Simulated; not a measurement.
Computed results, one entry a study.

```
! title: Lattice dynamics of YbS (Fm-3m)
! method: DFT PBEsol+U, scalar-relativistic, plane waves, PAW
! program: unnamed code
! settings of one run: cutoff 420 eV, 8×8×8 k-mesh, 4×4×4 q-mesh, fixed occupations, U eff Yb: 6.0 eV, Hubbard terms Yb f U_eff 6 eV
! cost: 2 runs, 2.2 min in all on 4 threads of Arm Neoverse V2, shared host (the runs of this entry)
! notes: The database entry behind the starting cell differs from later determinations by our own check (about 0.3 % short). The program’s warnings: metallic iterate. The phonon runs are without spin polarisation, although Yb often carries a moment. Spin-orbit coupling is left out, which can matter for the heavy elements here. With the macroscopic field of the longitudinal modes the top of the zone-centre spectrum lies at 267 cm⁻¹, against 195 cm⁻¹ without it. With the field response the log warns that the k mesh is coarse for the force constants too, so the frequencies may not be converged. These are harmonic frequencies at zero temperature: [rest of the remark cut]
! space group (within 0.01 Å): Fm-3m
! volume per atom: 21.9 Å³
! gap on the k-mesh: 0.625 eV
! highest optical mode at the zone centre (no LO-TO term): 195 cm⁻¹
! top of the zone-centre spectrum with the field: 267 cm⁻¹
! lowest optical zone-centre mode: 195 cm⁻¹
! mean high-frequency dielectric constant: 7.84
! mean static dielectric constant: 14.7
! largest Born charge (third of the trace): 2.51 e
! lowest mode on the q mesh (acoustic modes at Γ apart): 52.4 cm⁻¹
! highest frequency on the path or at a solved wavevector: 271 cm⁻¹
! zero-point energy per atom: 29.6 meV
! heat capacity at 300 K: 23.5 J/(mol atoms K)
! vibrational entropy at 300 K: 35.8 J/(mol atoms K)
! Debye temperature (second moment): 328 K
! imaginary modes on the 4×4×4 q mesh: none
CELL_PARAMETERS angstrom
0.00000 2.79925 2.79925
2.79925 0.00000 2.79925
2.79925 2.79925 0.00000
ATOMIC_POSITIONS crystal
Yb 0.50000 0.50000 0.50000
S 0.00000 0.00000 0.00000
```

[Logs are printed without paths, hosts, clocks, repeated set-up lines and the standing remarks that a program may print on its own settings, such as how far it seeks lower states.]

[Hosts, paths, dates, database ids (printed as entryN), source tags and the programs' standing remarks are cut or masked in the printed files.]
